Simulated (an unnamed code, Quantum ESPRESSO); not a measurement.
## TlCl (Fm-3m): third-order response

Aim: Raman and infrared lines of TlCl (Fm-3m).

Calculated with Quantum ESPRESSO 8.0 development, patched; DFT LDA, scalar-relativistic, plane waves, PseudoDojo norm-conserving pseudopotentials.

## (1) Starting point

The structure is cubic, space group Fm-3m (No. 225). Conventional cell: a = 6.439 Å, b = 6.439 Å, c = 6.439 Å, α = 90.00°, β = 90.00°, γ = 90.00°. Nearest to Tl lie 6 Cl at 3.22 Å. Cl has 6 Tl at 3.22 Å nearest. Farther neighbours and most contacts between anions are not listed.

Coordinates:

```
Tl Cl
1.0
    -3.21955    0.00000    3.21955
     0.00000    3.21955    3.21955
    -3.21955    3.21955    0.00000
Tl Cl
1 1
Direct
  0.00000 0.00000 0.00000
  0.50000 0.50000 0.50000
```

## (2) A first look

Before anything dear is run, a loose run with smearing shows whether this is a metal and how far the cell is from rest.

The input, probe.in:

```
&control
   calculation = 'scf'
   prefix = 'x'
   outdir = './tmp'
   pseudo_dir = './pseudo'
   tprnfor = .true.
   tstress = .true.
   verbosity = 'high'
/
&system
   ibrav = 2
   celldm(1) = 12.16813836
   nat = 2
   ntyp = 2
   ecutwfc = 62.0
   occupations = 'smearing'
   smearing = 'gaussian'
   degauss = 0.01
/
&electrons
   conv_thr = 1.0d-07
   mixing_beta = 0.7
   electron_maxstep = 100
/
ATOMIC_SPECIES
 Tl    204.3800  Tl.upf
 Cl     35.4500  Cl.upf
ATOMIC_POSITIONS crystal
 Tl     0.000000000   0.000000000   0.000000000
 Cl     0.500000000   0.500000000   0.500000000
K_POINTS automatic
 6 6 6 0 0 0
```

Started as:

```
$ OMP_NUM_THREADS=1 mpirun -n 2 pw.x -nk 2 -in probe.in > probe.out
```

Output:

```text
[banners, grids, parts of the stress and lines that vanish by symmetry left out]
Program PWSCF v.8.0dev
     bravais-lattice index     =            2
     lattice parameter (alat)  =      12.1681  a.u.
[...]
kinetic-energy cutoff     =      62.0000  Ry
     charge density cutoff     =     248.0000  Ry
     scf convergence threshold =      1.0E-07
[...]
Exchange-correlation= SLA-PW-NOGX-NOGC
                           (   1   4   0   0   0   0   0)
[...]
48 Sym. Ops., with inversion, found
[...]
(     0          1          0      )
                  (     0          0          1      )
[...]
(  0.0000000  1.0000000  0.0000000 )
                  (  0.0000000  0.0000000  1.0000000 )
[...]
(     1          0         -1      )
                  (     0          0         -1      )
[...]
(  0.0000000 -1.0000000  0.0000000 )
[...]
(     0          1         -1      )
                  (     0          1          0      )
[...]
( -1.0000000  0.0000000  0.0000000 )
                  (  0.0000000  1.0000000  0.0000000 )
[...]
number of k points=    16  Gaussian smearing, width (Ry)=  0.0100
[...]
End of self-consistent calculation
[...]
the Fermi energy is     4.7178 ev
!    total energy              =    -154.27452667 Ry
[...]
convergence has been achieved in   7 iterations
[...]
atom    1 type  1   force =     0.00000000    0.00000000    0.00000000
     atom    2 type  2   force =    -0.00000000    0.00000000   -0.00000000
[...]
Total force =     0.000000     Total SCF correction =     0.000000
[...]
total   stress  (Ry/bohr**3)                   (kbar)     P=      -25.83
[...]
XML data file, charge density, pseudopotentials, collected wavefunctions

   JOB DONE.
```

Elapsed: 4.4 s, on 2 MPI ranks of Intel Xeon 6975P-C (Granite Rapids), shared host; 8.6 s of CPU time.

This step gave:

```yaml
volume_per_atom: 33.37 Å³
pressure: -2.583 GPa
gap_on_the_k_mesh: 2.176 eV
```

A gap of 2.2 eV opens on this mesh, so the crystal is taken as an insulator; the start stands at -2.6 GPa.

## (3) Relaxation

The relaxation runs at a cutoff a fifth above that of the response, since stress converges more slowly with the basis than frequencies do. Forces and stress are brought to rest with tight thresholds.

The input, relax.in:

```
&control
   calculation = 'vc-relax'
   prefix = 'x'
   outdir = './tmp'
   pseudo_dir = './pseudo'
   tprnfor = .true.
   tstress = .true.
   forc_conv_thr = 2.0d-05
   etot_conv_thr = 1.0d-07
   nstep = 40
/
&system
   ibrav = 2
   celldm(1) = 12.16813836
   nat = 2
   ntyp = 2
   ecutwfc = 74
   occupations = 'fixed'
   nbnd = 12
/
&electrons
   conv_thr = 1.0d-11
   mixing_beta = 0.7
   electron_maxstep = 100
/
&ions
/
&cell
   press_conv_thr = 0.2
/
ATOMIC_SPECIES
 Tl    204.3800  Tl.upf
 Cl     35.4500  Cl.upf
ATOMIC_POSITIONS crystal
 Tl     0.000000000   0.000000000   0.000000000
 Cl     0.500000000   0.500000000   0.500000000
K_POINTS automatic
 6 6 6 0 0 0
```

Started as:

```
$ OMP_NUM_THREADS=1 mpirun -n 2 pw.x -nk 2 -in relax.in > relax.out
```

Output:

```text
[banners, grids, parts of the stress and lines that vanish by symmetry left out]
[banner, memory and clock lines left out]
Program PWSCF v.8.0dev

[...]
kinetic-energy cutoff     =      74.0000  Ry
     charge density cutoff     =     296.0000  Ry
     scf convergence threshold =      1.0E-11
[...]
energy convergence thresh.=      1.0E-07
     force convergence thresh. =      2.0E-05
     press convergence thresh. =      2.0E-01
     Exchange-correlation= SLA-PW-NOGX-NOGC
                           (   1   4   0   0   0   0   0)
[...]
48 Sym. Ops., with inversion, found
[...]
number of k points=    16
[...]
End of self-consistent calculation
[...]
highest occupied, lowest unoccupied level (ev):     3.5201    5.6967
!    total energy              =    -154.27457254 Ry
[...]
convergence has been achieved in  10 iterations
[...]
atom    1 type  1   force =     0.00000000    0.00000000    0.00000000
     atom    2 type  2   force =     0.00000000    0.00000000    0.00000000
     Total force =     0.000000     Total SCF correction =     0.000000
[...]
total   stress  (Ry/bohr**3)                   (kbar)     P=      -25.62
[...]
number of bfgs steps    =   0
[...]
CELL_PARAMETERS (alat= 12.16813836)
[...]
ATOMIC_POSITIONS (crystal)
Tl               0.0000000000        0.0000000000        0.0000000000
Cl               0.5000000000        0.5000000000        0.5000000000
[...]
New effective cutoffs (rho, wfc):  298.02   74.62
[...]
End of self-consistent calculation
[...]
highest occupied, lowest unoccupied level (ev):     3.6874    5.8196
!    total energy              =    -154.27555075 Ry
[...]
convergence has been achieved in   7 iterations
[...]
atom    1 type  1   force =     0.00000000    0.00000000    0.00000000
     atom    2 type  2   force =     0.00000000    0.00000000    0.00000000
     Total force =     0.000000     Total SCF correction =     0.000000
[...]
total   stress  (Ry/bohr**3)                   (kbar)     P=      -23.50
[...]
number of bfgs steps    =   1
[...]
WARNING: bfgs curvature condition failed, Theta= 0.880
[...]
CELL_PARAMETERS (alat= 12.16813836)
[...]
ATOMIC_POSITIONS (crystal)
Tl               0.0000000000        0.0000000000        0.0000000000
Cl               0.5000000000        0.5000000000        0.5000000000
[...]
New effective cutoffs (rho, wfc):  301.96   75.61
[...]
End of self-consistent calculation
[...]
highest occupied, lowest unoccupied level (ev):     3.9457    6.0080
!    total energy              =    -154.27683675 Ry
[...]
convergence has been achieved in   9 iterations
[...]
atom    1 type  1   force =    -0.00000000   -0.00000000   -0.00000000
     atom    2 type  2   force =    -0.00000000   -0.00000000   -0.00000000
     Total force =     0.000000     Total SCF correction =     0.000000
[...]
total   stress  (Ry/bohr**3)                   (kbar)     P=      -19.97
[...]
number of bfgs steps    =   2
[...]
CELL_PARAMETERS (alat= 12.16813836)
[...]
ATOMIC_POSITIONS (crystal)
[...]
New effective cutoffs (rho, wfc):  308.04   77.13
[...]
End of self-consistent calculation
[...]
atom    1 type  1   force =    -0.00000000    0.00000000   -0.00000000
     atom    2 type  2   force =     0.00000000   -0.00000000    0.00000000
     Total force =     0.000000     Total SCF correction =     0.000000
[...]
total   stress  (Ry/bohr**3)                   (kbar)     P=       -2.42
[...]
number of bfgs steps    =   4
[...]
CELL_PARAMETERS (alat= 12.16813836)
[...]
ATOMIC_POSITIONS (crystal)
[...]
New effective cutoffs (rho, wfc):  319.47   80.00
[...]
highest occupied, lowest unoccupied level (ev):     5.1344    6.8606
!    total energy              =    -154.27941582 Ry
[...]
convergence has been achieved in  10 iterations
[...]
atom    1 type  1   force =    -0.00000000    0.00000000   -0.00000000
     atom    2 type  2   force =    -0.00000000   -0.00000000   -0.00000000
     Total force =     0.000000     Total SCF correction =     0.000000
[...]
total   stress  (Ry/bohr**3)                   (kbar)     P=        0.28
[...]
number of bfgs steps    =   5
[...]
CELL_PARAMETERS (alat= 12.16813836)
[...]
ATOMIC_POSITIONS (crystal)
[...]
New effective cutoffs (rho, wfc):  319.27   79.94
[...]
highest occupied, lowest unoccupied level (ev):     5.1199    6.8503
!    total energy              =    -154.27941619 Ry
[...]
convergence has been achieved in   7 iterations
[...]
atom    1 type  1   force =    -0.00000000   -0.00000000    0.00000000
     atom    2 type  2   force =     0.00000000    0.00000000    0.00000000
     Total force =     0.000000     Total SCF correction =     0.000000
[...]
total   stress  (Ry/bohr**3)                   (kbar)     P=       -0.00
[...]
number of bfgs steps    =   6
[...]
small trust_radius: resetting bfgs history
[...]
CELL_PARAMETERS (alat= 12.16813836)
[...]
ATOMIC_POSITIONS (crystal)
[...]
New effective cutoffs (rho, wfc):  319.27   79.94
[...]
End of self-consistent calculation
[...]
highest occupied, lowest unoccupied level (ev):     5.1199    6.8503
!    total energy              =    -154.27941619 Ry
[...]
convergence has been achieved in   2 iterations
[...]
atom    1 type  1   force =    -0.00000000   -0.00000000    0.00000000
     atom    2 type  2   force =     0.00000000    0.00000000    0.00000000
     Total force =     0.000000     Total SCF correction =     0.000000
[...]
total   stress  (Ry/bohr**3)                   (kbar)     P=       -0.00
[...]
bfgs converged in   8 scf cycles and   7 bfgs steps
[...]
End of BFGS Geometry Optimization
     Final enthalpy           =    -154.2794161935 Ry
     File ./tmp/x.bfgs deleted, as requested
[...]
CELL_PARAMETERS (alat= 12.16813836)
[...]
ATOMIC_POSITIONS (crystal)
Tl               0.0000000000       -0.0000000000        0.0000000000
Cl               0.5000000000        0.5000000000        0.5000000000
[...]
Final scf calculation at the relaxed structure.
[...]
kinetic-energy cutoff     =      74.0000  Ry
     charge density cutoff     =     296.0000  Ry
     scf convergence threshold =      1.0E-13
[...]
press convergence thresh. =      2.0E-01
     Exchange-correlation= SLA-PW-NOGX-NOGC
                           (   1   4   0   0   0   0   0)
[...]
48 Sym. Ops., with inversion, found
[...]
number of k points=    16
[...]
End of self-consistent calculation
[...]
highest occupied, lowest unoccupied level (ev):     5.1199    6.8503
!    total energy              =    -154.27941244 Ry
[...]
convergence has been achieved in  12 iterations
[...]
atom    1 type  1   force =     0.00000000    0.00000000    0.00000000
     atom    2 type  2   force =     0.00000000    0.00000000    0.00000000
     Total force =     0.000000     Total SCF correction =     0.000000
[...]
total   stress  (Ry/bohr**3)                   (kbar)     P=        0.02
[...]
XML data file, charge density, pseudopotentials, collected wavefunctions
```

The job ended after 38 s (2 MPI ranks).

Step by step:

```tsv
step	energy less that of the first step (eV)	largest force (eV/Å)	pressure (GPa)	volume (Å³)
1	0.0000	0.0000	-2.56	66.74
2	-0.0133	0.0000	-2.35	65.88
3	-0.0308	0.0000	-2.00	64.59
4	-0.0510	0.0000	-1.38	62.69
5	-0.0655	0.0000	-0.24	59.91
6	-0.0659	0.0000	0.03	59.35
7	-0.0659	0.0000	0.00	59.41
8	-0.0659	0.0000	0.00	59.41
9	-0.0658	0.0000	0.00	59.41
```

```tsv
conventional cell, symmetrised	before	after	change
a (Å)	6.439	6.194	-3.8 %
b (Å)	6.439	6.194	-3.8 %
c (Å)	6.439	6.194	-3.8 %
volume (Å³/atom)	33.37	29.71	-11.0 %
```

Final coordinates:

```
CELL_PARAMETERS angstrom
-3.09702 0.00000 3.09702
0.00000 3.09702 3.09702
-3.09702 3.09702 0.00000
ATOMIC_POSITIONS crystal
Tl 0.00000 0.00000 0.00000
Cl 0.50000 0.50000 0.50000
```

The last row of the table of steps is pw.x's closing run on a basis chosen anew for the final cell, so its energy can jump.

Read from the output:

| Quantity | Value |
| --- | --- |
| volume per atom | 29.71 Å³ |
| pressure | 0.002 GPa |
| gap on the k-mesh | 1.730 eV |

The volume changes by -11.0 % from the cell with which this run began.

## (4) Self-consistent run for the response

The response is built on this ground state, so it is converged far tighter than an energy would need. With a gap, occupations are fixed, which also allows the response to an electric field.

The input, scf.in:

```
&control
   calculation = 'scf'
   prefix = 'x'
   outdir = './tmp'
   pseudo_dir = './pseudo'
   tprnfor = .true.
   tstress = .true.
/
&system
   ibrav = 2
   celldm(1) = 11.70504469
   nat = 2
   ntyp = 2
   ecutwfc = 62.0
   occupations = 'fixed'
   nbnd = 12
/
&electrons
   conv_thr = 1.0d-12
   mixing_beta = 0.7
   electron_maxstep = 100
/
ATOMIC_SPECIES
 Tl    204.3800  Tl.upf
 Cl     35.4500  Cl.upf
ATOMIC_POSITIONS crystal
 Tl     0.000000000   0.000000000   0.000000000
 Cl     0.500000000   0.500000000   0.500000000
K_POINTS automatic
 6 6 6 0 0 0
```

Started as:

```
$ OMP_NUM_THREADS=1 mpirun -n 2 pw.x -nk 2 -in scf.in > scf.out
```

Output:

```text
[banners, grids, parts of the stress and lines that vanish by symmetry left out]
[banner, memory and clock lines left out]
Program PWSCF v.8.0dev

[...]
kinetic-energy cutoff     =      62.0000  Ry
     charge density cutoff     =     248.0000  Ry
     scf convergence threshold =      1.0E-12
[...]
Exchange-correlation= SLA-PW-NOGX-NOGC
                           (   1   4   0   0   0   0   0)
[...]
48 Sym. Ops., with inversion, found
[...]
number of k points=    16
[...]
End of self-consistent calculation
[...]
highest occupied, lowest unoccupied level (ev):     5.1201    6.8503
!    total energy              =    -154.27936541 Ry
[...]
convergence has been achieved in  12 iterations
[...]
atom    1 type  1   force =     0.00000000    0.00000000    0.00000000
     atom    2 type  2   force =     0.00000000    0.00000000   -0.00000000
     Total force =     0.000000     Total SCF correction =     0.000000
[...]
total   stress  (Ry/bohr**3)                   (kbar)     P=       -0.19
[...]
XML data file, charge density, pseudopotentials, collected wavefunctions
```

Wall time 5.6 s (2 MPI ranks); 11 s of CPU time.

Read from the output:

```
pressure : -0.019 GPa
```

The cell stands at -0.019 GPa, close enough for phonons.

[end of part 1 of 3]

[Host names and launcher messages were left out of these logs when they were recorded.]

[Logs are printed without paths, hosts, clocks, repeated set-up lines and the standing remarks that a program may print on its own settings, such as how far it seeks lower states.]

[Hosts, paths, dates, database ids (printed as entryN), source tags and the programs' standing remarks are cut or masked in the printed files.]
